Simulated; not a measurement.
# The substitutional impurity Si_O in CaO (Fm-3m) at charge 0

Wanted: the geometry of Si_O at charge 0 in CaO (Fm-3m), and the states that it brings. We take a cell of 54 host atoms with 1 O taken out and 1 Si put in.

Method: plane-wave PAW DFT, r2SCAN; relaxation and single points of a defect supercell.

## (1) Starting point

The cell holds 54 atoms: 27 Ca, 26 O and 1 Si. Its edges and angles: a = 10.173 Å, b = 10.173 Å, c = 10.173 Å, α = 60.0°, β = 60.0°, γ = 60.0°. It derives from CaO (space group Fm-3m). Nearest the centre at fractional (0.500, 0.500, 0.500): Si28 at 0.00 Å, Ca51 at 2.40 Å, Ca47 at 2.40 Å, Ca35 at 2.40 Å, Ca45 at 2.40 Å, Ca29 at 2.40 Å, Ca33 at 2.40 Å, O22 at 3.39 Å.

As a file:

```xyz
54
Lattice="0.0000 7.1931 7.1931 7.1931 0.0000 7.1931 7.1931 7.1931 0.0000" Properties=species:S:1:pos:R:3 pbc="T T T"
Ca    0.0000    0.0000    0.0000
O     2.3977    2.3977    2.3977
Ca    2.3977    2.3977    0.0000
O     4.7954    4.7954    2.3977
Ca    4.7954    4.7954    0.0000
O     7.1931    7.1931    2.3977
Ca    2.3977    0.0000    2.3977
O     4.7954    2.3977    4.7954
Ca    4.7954    2.3977    2.3977
O     7.1931    4.7954    4.7954
Ca    7.1931    4.7954    2.3977
O     9.5908    7.1931    4.7954
Ca    4.7954    0.0000    4.7954
O     7.1931    2.3977    7.1931
Ca    7.1931    2.3977    4.7954
O     9.5908    4.7954    7.1931
Ca    9.5908    4.7954    4.7954
O    11.9885    7.1931    7.1931
Ca    0.0000    2.3977    2.3977
O     2.3977    4.7954    4.7954
Ca    2.3977    4.7954    2.3977
O     4.7954    7.1931    4.7954
Ca    4.7954    7.1931    2.3977
O     7.1931    9.5908    4.7954
Ca    2.3977    2.3977    4.7954
O     4.7954    4.7954    7.1931
Ca    4.7954    4.7954    4.7954
Si    7.1931    7.1931    7.1931
Ca    7.1931    7.1931    4.7954
O     9.5908    9.5908    7.1931
Ca    4.7954    2.3977    7.1931
O     7.1931    4.7954    9.5908
Ca    7.1931    4.7954    7.1931
O     9.5908    7.1931    9.5908
Ca    9.5908    7.1931    7.1931
O    11.9885    9.5908    9.5908
Ca    0.0000    4.7954    4.7954
O     2.3977    7.1931    7.1931
Ca    2.3977    7.1931    4.7954
O     4.7954    9.5908    7.1931
Ca    4.7954    9.5908    4.7954
O     7.1931   11.9885    7.1931
Ca    2.3977    4.7954    7.1931
O     4.7954    7.1931    9.5908
Ca    4.7954    7.1931    7.1931
O     7.1931    9.5908    9.5908
Ca    7.1931    9.5908    7.1931
O     9.5908   11.9885    9.5908
Ca    4.7954    4.7954    9.5908
O     7.1931    7.1931   11.9885
Ca    7.1931    7.1931    9.5908
O     9.5908    9.5908   11.9885
Ca    9.5908    9.5908    9.5908
O    11.9885   11.9885   11.9885
```

Known beforehand: the electronic dielectric constant, 3.85, and the static one, 16.67, computed on the host (DFPT, PBEsol, on the r2SCAN cell), and a cell off the functional's own equilibrium shifts the ionic part.

The cell's shortest repeat is 10.2 Å.

## (2) Relaxing the atoms, r2SCAN

Each atom starts 0.05 Å or so off its site in a random direction: a symmetric start keeps its symmetry, and would miss off-centre moves and Jahn–Teller distortions. Forces are taken at one point at (¼, ¼, ¼).

A first try with fixed occupations did not converge (80 cycles in all, 66 s). This run has a Fermi–Dirac width of 0.01 eV.

File q0.relax_smeared/input.yaml:

```yaml
crystal:
  lattice:
    - [0.0, 2.39769239, 2.39769239]
    - [2.39769239, 0.0, 2.39769239]
    - [2.39769239, 2.39769239, 0.0]
  atoms:
    - { symbol: Ca, position: [0.0, 0.0, 0.0] }
    - { symbol: O, position: [0.5, 0.5, 0.5] }
  supercell: [3, 3, 3]
  defects: [{ substitution: { at: 27, symbol: Si } }]
basis:
  ecutwfc: 500
  xc_grid: 2
hamiltonian:
  xc: r2scan
  pseudopotentials: { kind: paw, paw: { folder: soft_1 } }
kpoints:
  mp_grid: { grid: [1, 1, 1], shift: [0.25, 0.25, 0.25] }
scf:
  occupations: { method: fermi_dirac, width: 0.01 }
  max_iter: 80
output:
  forces: true
  charged_corrections: { epsilon: 3.85, static_epsilon: 16.67 }
relax:
  f_tol: 0.02
  max_steps: 80
  random_displacement: { amplitude: 0.05, seed: 2115 }
checkpoint:
  write: "../q0.relax_smeared.run"
  compress: false
  write_wavefunctions: true
  write_every: 100000
```

Command:

```console
> dft run input.yaml --threads 4 --pin off --max-ram 15073MiB --backend cpu --events-out ev --progress --plain --runs-dir out
```

Numbers of over 12 decimals in the logs are rounded to 6 here.

What it wrote:

```text
[... repeated set-up lines and file paths are left out, and long positions are rounded to six places ...]
Engine: dft, aarch64-unknown-linux-gnu
Pseudopotentials: kind: paw
Pseudopotential: Ca, paw, valence charge 10, recommended cutoff 500 eV (meta_gga), soft_1/Ca.paw
Pseudopotential: O, paw, valence charge 6, recommended cutoff 500 eV (meta_gga), soft_1/O.paw
Pseudopotential: Si, paw, valence charge 4, recommended cutoff 500 eV (meta_gga), soft_1/Si.paw
Functional definition: r2SCAN
  parameter k0 = 0.174
  parameter k1 = 0.065
  parameter a1 = 4.9479
  exchange = r2scan_x(k0 = k0, k1 = k1, a1 = a1)
  correlation = r2scan_c
Crystal: 54 atoms, lattice volume = 744.345 Å³
Basis set: ecut = 500 eV, 18883 PW (Γ), exchange–correlation on 150×150×150 points (8 copies of the dense FFT grid, shifted against one another)
Bands: 269, of which v1, the nominal top of the filled ones, is band 215 counted from 1 (214 counted from 0)
Symmetry: 1 space group operations
k-points: 1
Non-local potential: Ca, projectors of the file, l = 0: 3, l = 1: 2, l = 2: 2
Non-local potential: O, projectors of the file, l = 0: 2, l = 1: 2, l = 2: 1
Non-local potential: Si, projectors of the file, l = 0: 2, l = 1: 2, l = 2: 1
PAW form: soft (Blöchl's): semilocal exchange-correlation on the pseudo side does not see the compensation charge
PAW frozen core: Ca, regenerated for the run's functional (the file was generated under x = pbe(κ = 0.804, μ = 0.219515), c = pbe(β = 0.066725))
PAW frozen core: O, regenerated for the run's functional (the file was generated under x = pbe(κ = 0.804, μ = 0.219515), c = pbe(β = 0.066725))
PAW frozen core: Si, regenerated for the run's functional (the file was generated under x = pbe(κ = 0.804, μ = 0.219515), c = pbe(β = 0.066725))
PAW one-centre angular grid: Ca, 302 points (default); XC on 160 Gauss nodes
PAW one-centre angular grid: O, 302 points (default); XC on 160 Gauss nodes
PAW one-centre angular grid: Si, 302 points (default); XC on 160 Gauss nodes
Initial density: superposition of atomic densities (chi_scale 0.1, normalization cell, long waves kept (reshape's long-wave potential 0.37 eV rms))
Initial wavefunctions: pseudopotential atomic-orbital guess
Functional: x = r2scan, c = r2scan; τ floored in thin density (d = 2e-4 eV/Å³)
SCF iter   1: F=—  HF=-64712.016116 eV  |F-HF|=—  |Δ(HF+E_count)|=         —  Δρ=1.03e-1  dr2=1.13e2  dr2_τ=1.71e0  ethr=3.10e-3  ⟨swp⟩=8.0  Hψ=1233  notcnv=0  defer=42
preconditioner: auto → Kerker (q_TF=auto, 2.490 Å⁻¹)  [metal: Δε(μ)=0.018 eV  Ē_g=17.403 eV  σ=0.010 eV  W_gap=0.42  n_scr=180 (ndim 8)  ℏωp=26.4 eV  f_vac=0.000  D(μ)=82.62/eV (n_scr^D=1138)]
SCF iter   2: F=—  HF=-64698.675921 eV  |F-HF|=—  |Δ(HF+E_count)|=    1.33e1  Δρ=3.75e-2  dr2=2.39e1  dr2_τ=1.77e0  ethr=3.10e-3  ⟨swp⟩=3.0  Hψ=507  notcnv=0  defer=47
SCF iter   3: F=—  HF=-64696.864774 eV  |F-HF|=—  |Δ(HF+E_count)|=    1.81e0  Δρ=2.16e-2  dr2=3.86e0  dr2_τ=2.89e-1  ethr=3.10e-3  ⟨swp⟩=3.0  Hψ=409  notcnv=0  defer=47
SCF iter   4: F=—  HF=-64697.724121 eV  |F-HF|=—  |Δ(HF+E_count)|=   8.59e-1  Δρ=1.66e-2  dr2=2.36e0  dr2_τ=1.26e-1  ethr=8.97e-4  ⟨swp⟩=2.0  Hψ=400  notcnv=0  defer=47
SCF iter   5: F=—  HF=-64697.802655 eV  |F-HF|=—  |Δ(HF+E_count)|=   7.85e-2  Δρ=1.44e-2  dr2=1.98e0  dr2_τ=3.02e-2  ethr=5.49e-4  ⟨swp⟩=2.0  Hψ=398  notcnv=0  defer=47
SCF iter   6: F=—  HF=-64697.765748 eV  |F-HF|=—  |Δ(HF+E_count)|=   3.69e-2  Δρ=7.77e-3  dr2=5.54e-1  dr2_τ=1.90e-2  ethr=4.59e-4  ⟨swp⟩=2.0  Hψ=310  notcnv=0  defer=47
SCF iter   7: F=—  HF=-64697.759199 eV  |F-HF|=—  |Δ(HF+E_count)|=   6.55e-3  Δρ=7.78e-3  dr2=5.97e-1  dr2_τ=4.93e-3  ethr=1.29e-4  ⟨swp⟩=3.0  Hψ=311  notcnv=0  defer=47
SCF iter   8: F=—  HF=-64697.745659 eV  |F-HF|=—  |Δ(HF+E_count)|=   1.35e-2  Δρ=5.53e-3  dr2=3.01e-1  dr2_τ=2.29e-3  ethr=1.29e-4  ⟨swp⟩=2.0  Hψ=223  notcnv=0  defer=47
SCF iter   9: F=—  HF=-64697.739266 eV  |F-HF|=—  |Δ(HF+E_count)|=   6.39e-3  Δρ=4.04e-3  dr2=1.54e-1  dr2_τ=1.98e-3  ethr=7.00e-5  ⟨swp⟩=2.0  Hψ=225  notcnv=0  defer=47
SCF iter  10: F=—  HF=-64697.748805 eV  |F-HF|=—  |Δ(HF+E_count)|=   9.54e-3  Δρ=6.46e-3  dr2=4.15e-1  dr2_τ=2.94e-3  ethr=3.58e-5  ⟨swp⟩=2.0  Hψ=398  notcnv=0  defer=47  recentre
SCF iter  11: F=—  HF=-64697.735595 eV  |F-HF|=—  |Δ(HF+E_count)|=   1.32e-2  Δρ=9.86e-4  dr2=8.64e-3  dr2_τ=5.19e-4  ethr=3.58e-5  ⟨swp⟩=2.0  Hψ=231  notcnv=0  defer=47
SCF iter  12: F=—  HF=-64697.738433 eV  |F-HF|=—  |Δ(HF+E_count)|=   2.84e-3  Δρ=1.62e-3  dr2=2.59e-2  dr2_τ=1.70e-4  ethr=2.01e-6  ⟨swp⟩=2.0  Hψ=304  notcnv=0  defer=47
SCF iter  13: F=—  HF=-64697.737930 eV  |F-HF|=—  |Δ(HF+E_count)|=   5.03e-4  Δρ=3.11e-4  dr2=7.68e-4  dr2_τ=6.04e-5  ethr=2.01e-6  ⟨swp⟩=2.0  Hψ=307  notcnv=0  defer=47
SCF iter  14: F=—  HF=-64697.738100 eV  |F-HF|=—  |Δ(HF+E_count)|=   1.69e-4  Δρ=1.74e-4  dr2=2.36e-4  dr2_τ=1.06e-5  ethr=1.79e-7  ⟨swp⟩=2.0  Hψ=304  notcnv=0  defer=47
SCF iter  15: F=—  HF=-64697.738134 eV  |F-HF|=—  |Δ(HF+E_count)|=   3.42e-5  Δρ=1.22e-4  dr2=1.19e-4  dr2_τ=5.14e-6  ethr=5.50e-8  ⟨swp⟩=2.0  Hψ=225  notcnv=0  defer=47
SCF iter  16: F=—  HF=-64697.738152 eV  |F-HF|=—  |Δ(HF+E_count)|=   1.83e-5  Δρ=5.80e-5  dr2=2.76e-5  dr2_τ=7.22e-7  ethr=2.78e-8  ⟨swp⟩=1.0  Hψ=222  notcnv=0  defer=47
SCF iter  17: F=—  HF=-64697.738157 eV  |F-HF|=—  |Δ(HF+E_count)|=   4.71e-6  Δρ=4.47e-5  dr2=2.00e-5  dr2_τ=1.33e-7  ethr=2.33e-9  ⟨swp⟩=3.0  Hψ=696  notcnv=0
SCF iter  18: F=-64697.738154 eV  HF=-64697.738157 eV  |F-HF|=3.28e-6  |Δ(HF+E_count)|=   2.35e-7  Δρ=2.65e-5  dr2=7.02e-6  dr2_τ=7.40e-8  ethr=2.33e-9  ⟨swp⟩=2.0  Hψ=577  notcnv=0
SCF 1 converged in 18 iterations: F = -64697.738154 eV  dr2 = 7.02e-6
  greatest PAW one-centre occupation: 0.995 electrons in one spin orbital (limit 2), on the Ca atom at site 46 (counted from 0), in its partial waves of l = 0
relax step   1: F+E_penalty+E_count = -64697.73815373 eV  Δ(F+E_penalty+E_count) = +0.000e0 eV  max|allowed force component| = 5.128e0 eV/Å  Δτ_max = 0.0000 Å  (18 SCF iters, dr2 threshold 1.00e-5 eV, accepted)
[... the SCF cycles and remarks between the steps are left out from here to the last step ...]
relax step   2: F+E_penalty+E_count = -64700.68956840 eV  Δ(F+E_penalty+E_count) = -2.951e0 eV  max|allowed force component| = 9.070e-1 eV/Å  Δτ_max = 0.1949 Å  (14 SCF iters, dr2 threshold 1.00e-4 eV, accepted)
relax step   3: F+E_penalty+E_count = -64701.09461963 eV  Δ(F+E_penalty+E_count) = -4.051e-1 eV  max|allowed force component| = 2.246e-1 eV/Å  Δτ_max = 0.0969 Å  (15 SCF iters, dr2 threshold 5.14e-5 eV, accepted)
relax step   4: F+E_penalty+E_count = -64701.12494789 eV  Δ(F+E_penalty+E_count) = -3.033e-2 eV  max|allowed force component| = 4.316e-2 eV/Å  Δτ_max = 0.0313 Å  (17 SCF iters, dr2 threshold 3.15e-6 eV, accepted)
relax step   5: F+E_penalty+E_count = -64701.12673662 eV  Δ(F+E_penalty+E_count) = -1.789e-3 eV  max|allowed force component| = 3.486e-2 eV/Å  Δτ_max = 0.0105 Å  (14 SCF iters, accepted)
SCF iter   1: F=—  HF=-64701.124538 eV  |F-HF|=—  |Δ(HF+E_count)|=         —  Δρ=7.48e-4  dr2=6.10e-3  dr2_τ=4.26e-3  ethr=1.64e-4  ⟨swp⟩=5.0  Hψ=533  notcnv=0  defer=20
SCF iter   2: F=—  HF=-64701.128083 eV  |F-HF|=—  |Δ(HF+E_count)|=   3.55e-3  Δρ=2.66e-3  dr2=7.87e-2  dr2_τ=3.98e-4  ethr=1.42e-6  ⟨swp⟩=2.0  Hψ=398  notcnv=0  defer=47
SCF iter   3: F=—  HF=-64701.125724 eV  |F-HF|=—  |Δ(HF+E_count)|=   2.36e-3  Δρ=3.34e-4  dr2=1.20e-3  dr2_τ=1.44e-5  ethr=1.42e-6  ⟨swp⟩=2.0  Hψ=304  notcnv=0  defer=47
SCF iter   4: F=—  HF=-64701.125718 eV  |F-HF|=—  |Δ(HF+E_count)|=   6.03e-6  Δρ=3.16e-4  dr2=1.06e-3  dr2_τ=1.15e-5  ethr=2.79e-7  ⟨swp⟩=2.0  Hψ=303  notcnv=0  defer=47
SCF iter   5: F=—  HF=-64701.125676 eV  |F-HF|=—  |Δ(HF+E_count)|=   4.26e-5  Δρ=1.37e-4  dr2=1.95e-4  dr2_τ=2.42e-6  ethr=2.46e-7  ⟨swp⟩=1.0  Hψ=222  notcnv=0  defer=47
SCF iter   6: F=—  HF=-64701.125669 eV  |F-HF|=—  |Δ(HF+E_count)|=   6.55e-6  Δρ=1.19e-4  dr2=1.61e-4  dr2_τ=1.84e-6  ethr=4.54e-8  ⟨swp⟩=1.0  Hψ=222  notcnv=0  defer=47
SCF iter   7: F=—  HF=-64701.125651 eV  |F-HF|=—  |Δ(HF+E_count)|=   1.80e-5  Δρ=3.66e-5  dr2=1.35e-5  dr2_τ=2.54e-7  ethr=3.75e-8  ⟨swp⟩=1.0  Hψ=222  notcnv=0  defer=47
SCF iter   8: F=—  HF=-64701.127138 eV  |F-HF|=—  |Δ(HF+E_count)|=   1.49e-3  Δρ=2.47e-5  dr2=5.74e-6  dr2_τ=1.52e-7  ethr=3.14e-9  ⟨swp⟩=1.0  Hψ=222  notcnv=0  defer=47
SCF iter   9: F=—  HF=-64701.127138 eV  |F-HF|=—  |Δ(HF+E_count)|=   2.06e-7  Δρ=1.17e-5  dr2=1.23e-6  dr2_τ=1.72e-8  ethr=1.34e-9  ⟨swp⟩=1.0  Hψ=222  notcnv=0  defer=47
SCF iter  10: F=—  HF=-64701.127138 eV  |F-HF|=—  |Δ(HF+E_count)|=   3.35e-8  Δρ=1.00e-5  dr2=1.06e-6  dr2_τ=1.15e-8  ethr=2.86e-10  ⟨swp⟩=2.0  Hψ=304  notcnv=0  defer=47
SCF iter  11: F=—  HF=-64701.127138 eV  |F-HF|=—  |Δ(HF+E_count)|=   2.71e-8  Δρ=4.33e-6  dr2=1.72e-7  dr2_τ=5.21e-9  ethr=2.46e-10  ⟨swp⟩=1.0  Hψ=222  notcnv=0  defer=47
SCF iter  12: F=-64701.127138 eV  HF=-64701.127138 eV  |F-HF|=2.33e-10  |Δ(HF+E_count)|=   3.65e-9  Δρ=1.29e-6  dr2=1.13e-8  dr2_τ=8.05e-10  ethr=2.33e-11  ⟨swp⟩=3.0  Hψ=571  notcnv=0
SCF 6 converged in 12 iterations: F = -64701.127138 eV  dr2 = 1.13e-8
relax step   6: F+E_penalty+E_count = -64701.12713799 eV  Δ(F+E_penalty+E_count) = -4.014e-4 eV  max|allowed force component| = 1.156e-2 eV/Å  Δτ_max = 0.0026 Å  (12 SCF iters, accepted)
NSCF: frozen V_eff on 1 k-points
the band table was solved once a step of the walk had ended and its energy, with any forces and stress, was formed, with the checks that follow a solve (1116 applications of the Hamiltonian). They found nothing against the state; [...]
iter 1 solved again at ethr=2.67e-12 eV; its pass at ethr=3.10e-3 eV (dr2=1.15e-8 eV) is discarded
SCF iter   1: F=—  HF=-64701.127138 eV  |F-HF|=—  |Δ(HF+E_count)|=         —  Δρ=1.29e-6  dr2=1.13e-8  dr2_τ=8.06e-10  ethr=2.67e-12  ⟨swp⟩=3.0  Hψ=968  notcnv=0
SCF iter   2: F=-64701.127138 eV  HF=-64701.127138 eV  |F-HF|=3.32e-8  |Δ(HF+E_count)|=   3.73e-9  Δρ=2.69e-6  dr2=7.31e-8  dr2_τ=7.43e-10  ethr=2.63e-12  ⟨swp⟩=3.0  Hψ=569  notcnv=0
SCF 7 converged in 2 iterations: F = -64701.127138 eV  dr2 = 7.31e-8
NSCF: frozen V_eff on 1 k-points
the band table was solved once a step of the walk had ended and its energy, with any forces and stress, was formed, with the checks that follow a solve (879 applications of the Hamiltonian). They found nothing against the state; [...]
SCF converged after 2 iterations
Free energy (F): -64701.127138 eV
Harris-Foulkes:  -64701.127138 eV  (|F-HF|=3.32e-8)
Internal energy: -64701.090519 eV  (E = F + TS)
E sigma→0 (E₀):  -64701.108828 eV
Entropy (-TS):   -0.036619 eV (-0.678 meV/atom)
Fermi energy:    9.744182 eV
--- Per-component energies (eV) ---
  E_band       = -2964.598598
  E_kinetic    = 11416.575494
  E_local      = -24055.433893  (includes V_loc(G=0)·N_el)
  E_nonlocal   = 3792.068162
  E_hartree    = 8058.273391
  E_xc         = -5390.902102
  E_vxc        = -7649.949263  (∫ρ·V_xc dr)
  E_paw        = -28322.798453  (= ΣΔE_a)
  E_vpaw       = -3051.849000  (= ΣTr[D̂ρ^β])
  E_aug_tail   = 0.007016  (compensation charges beyond the density's cutoff)
  E_vtau       = 467.436055  (kinetic-family band-sum trace: ∫τ·v_τ [+ j·A + Jᵃ·Aᵃ] dr)
  E_ewald      = -30192.015263
  E_core_change = -6.864872  (= ΣΔE_core)
  E_smearing   = -0.036619  (= −TS)
  E_closure    = -0.000000  (closes the sum)
  Σ components = -64701.127138   (vs F -64701.127138, Δ=0.00e0)
--- Forces (eV/Å), atoms counted from 1 ---
  atom   1  Ca    -0.00074572     0.00080427     0.00089251
  atom   2  O      0.00126590     0.00030101     0.00027338
  [... 9 atoms left out ...]
  atom  12  O      0.00388254    -0.00105913    -0.00392856
  [... 15 atoms left out ...]
  atom  28  Si    -0.00194922    -0.00465887    -0.00138165
  atom  29  Ca    -0.00169680    -0.00021322    -0.00640314
  atom  30  O     -0.00020458    -0.00184891     0.00057558
  [... 1 atom left out ...]
  atom  32  O      0.00011333    -0.00217892     0.00378131
  atom  33  Ca     0.00258415    -0.00339919    -0.00259386
  [... 1 atom left out ...]
  atom  35  Ca     0.00920354     0.00131671     0.00359449
  [... 9 atoms left out ...]
  atom  45  Ca    -0.00450278    -0.00134550    -0.00164791
  [... 1 atom left out ...]
  atom  47  Ca     0.00173448     0.00479730     0.00290167
  [... 3 atoms left out ...]
  atom  51  Ca     0.00872540     0.00427730     0.00830989
  [... 3 atoms left out ...]
  max |Σ_I F_I| component: 2.37e-2 eV/Å
--- Band table (eV) ---
  k-point 0: bands = ["-31.4398", "-31.4005", "-31.3829", "-31.3825", [... 261 left out ...] "15.9305", "15.9312", "15.9501", "15.9503"]
--- Relaxed structure (6 steps of the walk, 6 accepted, 0 SCFs on fresh bases) ---
  F+E_penalty+E_count = -64701.12713799 eV   max|allowed force component| = 1.156e-2 eV/Å
  atoms:
    - { symbol: Ca, position: [-0.000245, 0.000349, -2.0335396683012306e-5] }
    - { symbol: O, position: [0.166077, 0.166785, 0.166336] }
    [... 9 atoms left out ...]
    - { symbol: O, position: [0.162043, 0.500381, 0.837681] }
    [... 15 atoms left out ...]
    - { symbol: Si, position: [0.499796, 0.500322, 0.500053] }
    - { symbol: Ca, position: [0.317875, 0.318549, 0.680613] }
    - { symbol: O, position: [0.499709, 0.500249, 0.839570] }
    [... 1 atom left out ...]
    - { symbol: O, position: [0.499716, 0.838142, 0.162199] }
    - { symbol: Ca, position: [0.317970, 0.681065, 0.317996] }
    [... 1 atom left out ...]
    - { symbol: Ca, position: [0.319036, 0.682223, 0.681805] }
    [... 9 atoms left out ...]
    - { symbol: Ca, position: [0.680383, 0.318601, 0.318037] }
    [... 1 atom left out ...]
    - { symbol: Ca, position: [0.681642, 0.319619, 0.681895] }
    [... 3 atoms left out ...]
    - { symbol: Ca, position: [0.681607, 0.682196, 0.319139] }
    [... 3 atoms left out ...]
```

Run time: 2 min. Hardware: 4 threads of Arm Neoverse V2, shared host; peak memory 1.9 GiB.

Relaxation path:

```
step  energy less that of the first step (eV)  largest force component (eV/Å)
   1                                   0.0000                          5.1284
   2                                  -2.9514                          0.9070
   3                                  -3.3565                          0.2246
   4                                  -3.3868                          0.0432
   5                                  -3.3886                          0.0349
   6                                  -3.3890                          0.0116
```

The atoms that moved most (Å, from the sites as typed, ahead of the random displacement, the mean shift of all atoms taken out):

```
atom      dx      dy      dz  length
Ca47   0.008   0.219   0.008   0.220
Ca33  -0.009  -0.219  -0.008   0.219
Ca45  -0.218  -0.009  -0.008   0.219
Ca29  -0.009  -0.009  -0.218   0.219
Ca35   0.218   0.008   0.008   0.219
Ca51   0.007   0.008   0.218   0.218
 O30   0.044   0.045  -0.001   0.063
 O46  -0.001   0.045   0.044   0.063
```

The largest force component ends at 0.0116 eV/Å, within the tolerance of 0.02 eV/Å. The energy fell by 3.39 eV, counted from the randomly displaced start.

Neighbours of Si28 at the end:

```
atom  distance (Å)
Ca35         2.616
Ca51         2.616
Ca47         2.616
Ca29         2.616
Ca45         2.616
Ca33         2.617
 O12         3.435
 O44         3.436
 O24         3.436
 O40         3.436
 O32         3.437
 O16         3.437
 O46         3.453
 O30         3.453
 O34         3.453
 O22         3.453
```

[end of part 1 of 2]

[Logs are printed without paths, hosts, clocks, repeated set-up lines and the standing remarks that a program may print on its own settings, such as how far it seeks lower states.]

[Hosts, paths, dates, database ids (printed as entryN), source tags and the programs' standing remarks are cut or masked in the printed files.]

[A defect's name tells the site on which it was built; relaxed atoms can leave that site.]

[For some hosts the program warned that the k-mesh of the response run may be too coarse for force constants and the static dielectric constant; such warnings are not shown here.]
